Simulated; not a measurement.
# B_N in Si3N4 (P6_3/m), charge +1, part 2 of 2

Wanted: the geometry of B_N at charge +1 in Si3N4 (P6_3/m), and the states that it brings. We take a cell of 126 host atoms with 1 N taken out and 1 B put in.

Plane-wave PAW DFT, PBEsol; relaxation and single points of a defect supercell at fixed charge in a uniform background.

So far: Starting point; Relaxing the atoms, PBEsol.

## Step 3: Levels and charges at this geometry

Level of this step: plane-wave PAW DFT, PBEsol; single point of a charged defect supercell on the structure relaxed with PBEsol; PAW set soft_1.

Defect states can disperse in a cell of this size, so the energy is taken again at a 2×2×2 shifted mesh, on the relaxed structure. This run also reports how far each state near the gap is spread, and the spin density at the nuclei.

The sampling is now a 2×2×2 shifted mesh.

The input, qp1_M1.point/input.yaml:

```yaml
crystal:
  checkpoint: "../qp1_M1.relax.run"
  host: checkpoint
total_charge: 1
basis:
  ecutwfc: 420
  xc_grid: 2
hamiltonian:
  xc: pbesol
  pseudopotentials: { kind: paw, paw: { folder: soft_1 }, xc_functional: pbe }
kpoints:
  mp_grid: { grid: [2, 2, 2], shift: [0.5, 0.5, 0.5] }
magnetization:
  spin_polarized: true
  initial_magnetization: 1
  spin_locking: { lock_magnetization: hard }
scf:
  occupations: { method: fermi_dirac, width: 0.01 }
  max_iter: 80
output:
  forces: true
  eigenvalues: true
  charged_corrections:
    epsilon: [4.29, 4.29, 4.37]
    static_epsilon: [8.29, 8.29, 8.25]
    defect_position: [0.576408, 0.453208, 0.583333]
  eigenstates: { localisation: true }
  populations: true
  efg: {}
checkpoint:
  read: "../qp1_M1.relax.run"
  write: "../qp1_M1.point.run"
  compress: false
  write_wavefunctions: false
  write_every: 100000
```

Started as:

```bash
> dft run input.yaml --threads 4 --pin off --max-ram 15073MiB --backend cpu --events-out ev --progress --plain --runs-dir out
```

Numbers of over 12 decimals in the logs are rounded to 6 here.

The program printed:

```text
[...]
crystal.checkpoint: the structure is that of <dir>, a `relax` run, at its step 9: its result, under pbesol at a charge of 1 e; 126 atoms read, 0 with a starting moment; crystal.structure_sha256 for this input is
[...]
Crystal: 126 atoms, lattice volume = 1318.628 Å³
Basis set: ecut = 420 eV, 25805 PW (Γ), exchange–correlation on 180×180×120 points (8 copies of the dense FFT grid, shifted against one another)
Bands: 413, of which v1, the nominal top of the filled ones, is band 287 counted from 1 (286 counted from 0)
Symmetry: 1 space group operations
[...]
k-points: 4 of 8 (time reversal used)
[...]
Starting moments: Σ|m| = 1 μB on 126 of 126 sites; this step starts from the density that it was given
[...]
SCF iter  10: F=-60741.312982 eV  HF=-60741.312982 eV  |F-HF|=1.00e-9  |Δ(HF+E_count)|=   2.28e-8  Δρ=3.98e-7 (↑2.19e-7 ↓3.98e-7)  dr2=1.09e-8  dr2_m=3.48e-10  M=1.000 μB ∫|m|=1.081 μB  ethr=4.31e-12  ⟨swp⟩=3.2  Hψ=7310  notcnv=0
SCF 1 converged in 10 iterations: F = -60741.312982 eV  dr2 = 1.09e-8
[...]
SCF converged after 10 iterations
Stability checked in part: among states of this total moment the steps that led to this state did not find it unstable. No probe was made; neither looks for a lower state of another moment (fixed_total_moment; see scf.lower_state_search)
Magnetization: 1.0000 μB (287.0000 up, 286.0000 down)
Absolute magnetization: 1.0825 μB (∫|ρ↑−ρ↓|, with the PAW one-centre terms)
[...]
Per-site moments (μB) at R_I (Å): [(-8.277767407065541e-5, 0.714305), (-0.000105254, 0.712431), (-6.080092456861958e-5, 0.715724), [... 123 left out ...]
Free energy (F): -60741.312982 eV
[...]
Internal energy: -60741.310564 eV  (E = F + TS)
E sigma→0 (E₀):  -60741.311773 eV
Entropy (-TS):   -0.002419 eV (-0.019 meV/atom)
Fermi energy:    7.973722 (↑ 8.746989, ↓ 7.952916) eV
[...]
--- Forces (eV/Å), atoms counted from 1 ---
  atom   1  Si     0.01959685    -0.04588343     0.00896834
  atom   2  Si     0.04664424     0.00982005     0.02469978
  [... 53 atoms left out ...]
  atom  56  Si    -0.01550174     0.08525287    -0.06503981
  [... 2 atoms left out ...]
  atom  59  Si    -0.04274929    -0.05975297     0.04192212
  [... 2 atoms left out ...]
  atom  62  N     -0.03350697    -0.05463264     0.01731458
  [... 11 atoms left out ...]
  atom  74  N      0.03553067    -0.03187400    -0.02537162
  [... 6 atoms left out ...]
  atom  81  N      0.02913010     0.02465298    -0.01056683
  [... 1 atom left out ...]
  atom  83  B      0.02543364     0.00997953     0.06230176
  [... 17 atoms left out ...]
  atom 101  Si    -0.02947752    -0.00974050    -0.11974403
  [... 6 atoms left out ...]
  atom 108  N     -0.04410068     0.04944196     0.00557673
  [... 7 atoms left out ...]
  atom 116  N      0.02004746    -0.01502732     0.01430397
  [... 6 atoms left out ...]
  atom 123  N      0.05842179     0.02586699     0.02225025
  [... 3 atoms left out ...]
  max |Σ_I F_I| component: 1.93e-5 eV/Å
--- PAW observables at the nuclei: V_zz in 10²¹ V/m², potentials from the cell's mean, atoms counted from 1 ---
  [... 110 lines on atoms farther from the defect left out ...]
  atom  56  Si V_zz =    -2.357642   η = 0.5193   by run symmetry: allowed
            electrostatic potential = -1360.591827 V   contact ρ = 12821.779937 e/Å³   contact ρ_s (e/Å³): all electrons -0.020037, valence -0.019792
  [... 4 lines on atoms farther from the defect left out ...]
  atom  59  Si V_zz =    -3.401933   η = 0.3582   by run symmetry: allowed
[...]
atom  62  N  V_zz =    -3.799339   η = 0.3593   by run symmetry: allowed
[...]
atom  74  N  V_zz =    -3.955377   η = 0.2760   by run symmetry: allowed
[...]
atom  81  N  V_zz =    -4.295556   η = 0.1275   by run symmetry: allowed
[...]
atom  83  B  V_zz =    +5.573890   η = 0.1966   by run symmetry: allowed
[...]
atom 101  Si V_zz =    -3.079304   η = 0.4229   by run symmetry: allowed
[...]
atom 108  N  V_zz =    -2.599833   η = 0.1727   by run symmetry: allowed
[...]
atom 116  N  V_zz =    -4.144832   η = 0.2507   by run symmetry: allowed
[...]
atom 123  N  V_zz =    -4.244803   η = 0.1182   by run symmetry: allowed
[...]
F Makov-Payne    = n/a  (the rows are of the electrons' constant alone; dft place-levels tells what screens the charge)
[...]
--- Band table (eV; the first three rows and the last of 8) ---
[...]
[... further k-points left out ...]
--- Löwdin populations: 126 sites ---
  site symbol       q [e]    m [muB]
     0     Si      2.6365    -0.0009
     1     Si      2.6415    -0.0008
  [... 53 atoms left out ...]
    55     Si      2.7918    -0.0031
  [... 2 atoms left out ...]
    58     Si      2.7937     0.0050
  [... 2 atoms left out ...]
    61      N      5.8892     0.0369
  [... 11 atoms left out ...]
    73      N      5.8714     0.0261
  [... 6 atoms left out ...]
    80      N      5.8769     0.0177
  [... 1 atom left out ...]
    82      B      3.5711     0.1357
  [... 17 atoms left out ...]
   100     Si      2.7924     0.0092
  [... 6 atoms left out ...]
   107      N      5.8551     0.1228
  [... 7 atoms left out ...]
   115      N      5.8780     0.0118
  [... 6 atoms left out ...]
   122      N      5.8737     0.0266
  [... 3 atoms left out ...]
  spilling = 0.013996 (of n_electrons = 573.000000)
```

The job ended after 8.8 min (4 threads of Arm Neoverse V1, shared host; peak memory 9.8 GiB; 33 min of CPU time).

Under PBEsol at a 2×2×2 shifted mesh the largest force component on this structure is 0.12 eV/Å, so it isn't at rest in these settings.

States next to the filling edge at the first k-point, on the run's own zero (eigenstates.tsv). The participation number counts the atoms that a state is spread over, of 126; bands count from 0.

```tsv
spin	band	energy (eV)	occupation	participation	largest share on	share
down	280	7.593	1.00	63.6	N23	0.03
down	281	7.633	1.00	27.0	N20	0.09
down	282	7.718	1.00	41.9	B83	0.05
down	283	7.789	1.00	55.3	N65	0.05
down	284	7.843	1.00	44.4	N21	0.06
down	285	7.889	1.00	33.9	B83	0.09
down	286	7.981	0.05	16.9	B83	0.14
down	287	9.603	0.00	3.2	B83	0.54
down	288	12.645	0.00	92.3	Si17	0.03
down	289	12.698	0.00	107.3	Si44	0.02
down	290	12.730	0.00	111.4	Si96	0.02
up	281	7.585	1.00	34.2	N103	0.08
up	282	7.680	1.00	44.8	B83	0.06
up	283	7.745	1.00	43.3	N65	0.07
up	284	7.796	1.00	41.4	N22	0.07
up	285	7.839	1.00	43.7	B83	0.07
up	286	7.875	1.00	45.8	B83	0.06
up	287	9.534	0.00	3.2	B83	0.55
up	288	12.641	0.00	91.1	Si17	0.03
up	289	12.694	0.00	106.9	Si44	0.02
up	290	12.724	0.00	111.5	Si96	0.02
up	291	12.948	0.00	83.8	Si5	0.03
```

Under PBEsol at the first k-point of a 2×2×2 shifted mesh, the highest filled state is spin down, spread over 34 of 126 atoms, and the lowest empty one, 0.09 eV above it, is spin down, spread over 17 of 126 atoms.

Valence electrons by atom (Löwdin), nearest atoms first, with the excess over far atoms of the same element, which can also hold differences between inequivalent host sites (the log counts sites from 0):

```tsv
atom	distance from the centre (Å)	electrons	excess
B83	0.13	3.571	-
Si101	1.87	2.792	0.155
Si59	1.87	2.794	0.156
Si56	1.95	2.792	0.154
N123	2.85	5.874	-0.025
N81	2.86	5.877	-0.022
N74	2.88	5.871	-0.027
N116	2.90	5.878	-0.021
```

The largest moments in the atoms' spheres: N108 0.08, B83 0.07, N66 0.06, N24 0.03, N62 0.02, N41 0.02 μB.

Isotropic hyperfine couplings from the contact spin densities (Fermi contact term with core polarisation, no dipolar part), the largest:

```tsv
atom	isotope	distance from the centre (Å)	contact spin density (e/Å³)	A (MHz)
Si101	29Si	1.87	0.160	-21.1
Si59	29Si	1.87	0.0855	-11.3
Si93	29Si	4.23	-0.0339	4.5
Si89	29Si	3.61	-0.0332	4.4
Si51	29Si	4.23	-0.0282	3.7
Si47	29Si	3.61	-0.0256	3.4
N108	14N	2.93	0.0559	2.7
Si56	29Si	1.95	-0.0200	2.6
Si14	29Si	3.38	-0.0195	2.6
Si17	29Si	4.47	-0.0177	2.3
```

From the caveats of place-levels on the PBEsol run of this state at a 2×2×2 shifted mesh, each cut to its opening words:

- charge +1 (1 μB): it parts from the run at its places by a charge that spreads by about 2.9 Å along one vector (1.5 Å or more is wide), by its potential at epsilon [4.29, 4.29, [...]
- charge +1 (1 μB): a band-filling correction moves a carrier to the host's band edge, which changes its energy by -0.264 eV
- charge +1 (1 μB): its moments are held at its close (magnetization.spin_locking), by a field of 0.007 eV a Bohr magneton, and its energy and levels are of the state that this [...]

## Step 4: What came out

| Property | Result |
| --- | --- |
| charge | +1 |
| total moment | 1.00 μB, locked in the input |
| energy gained in the first finished relaxation of this state as set up | 5.35 eV, from the randomly displaced start |
| largest displacement from the ideal sites | 0.22 Å |
| neighbours of B83 | Si 1.90, Si 1.90, Si 1.91, N 2.81, N 2.88, N 2.90, N 2.92, N 2.92, N 2.95, N 2.95, N 2.95 Å |
| move of B83 off its site | 0.13 Å |
| highest filled state at the first k-point | spin down, spread over 34 of 126 atoms |
| lowest empty state at the first k-point | 0.09 eV above it, spin down, spread over 17 of 126 atoms |
| largest moment in an atom's sphere | 0.08 μB on N108 |

What this shows: At charge +1 the cell relaxes by 5.35 eV from its start (a figure that depends in part on that start) in its first finished relaxation; after the last one (PBEsol) atoms stand up to 0.22 Å from the ideal sites; at the first k-point the highest filled state is spread over 34 of 126 atoms and the lowest empty one lies 0.09 eV above it. place-levels (PBEsol) holds charge +1 at 1 μB (lowest) and 3 μB (1.37 eV over the lowest), and puts (+1/0) at 0.00 eV (with band filling) above the valence top, with a gap of 4.19 eV. The energy fell by 5.352 eV from the randomly displaced start; against the sites as typed, Si56 ends farthest off, by 0.22 Å. Against a neutral run at the same places, place-levels reads the difference in charge as wide (2.85 Å where it is widest against the cell, wide from 1.51 Å); the carrier so read can be that of either run. Under PBEsol at a 2×2×2 shifted mesh, the place-levels run that reads this state adds a band-filling term of -0.26 eV, which it does where it finds carriers beyond a band edge of the host. Under PBEsol the spin or a carrier reads as spread out; as far as it is, those hyperfine couplings shrink as the cell grows and aren't those of a centre alone. Keep in mind: the images are only 8.7 Å apart; PBEsol makes the gap too small and tends to spread out bound carriers; force components of up to 0.12 eV/Å remain in a run at the final settings.

[Logs are printed without paths, hosts, clocks, repeated set-up lines and the standing remarks that a program may print on its own settings, such as how far it seeks lower states.]

[Hosts, paths, dates, database ids (printed as entryN), source tags and the programs' standing remarks are cut or masked in the printed files.]

[A defect's name tells the site on which it was built; relaxed atoms can leave that site.]

[For some hosts the program warned that the k-mesh of the response run may be too coarse for force constants and the static dielectric constant; such warnings are not shown here.]
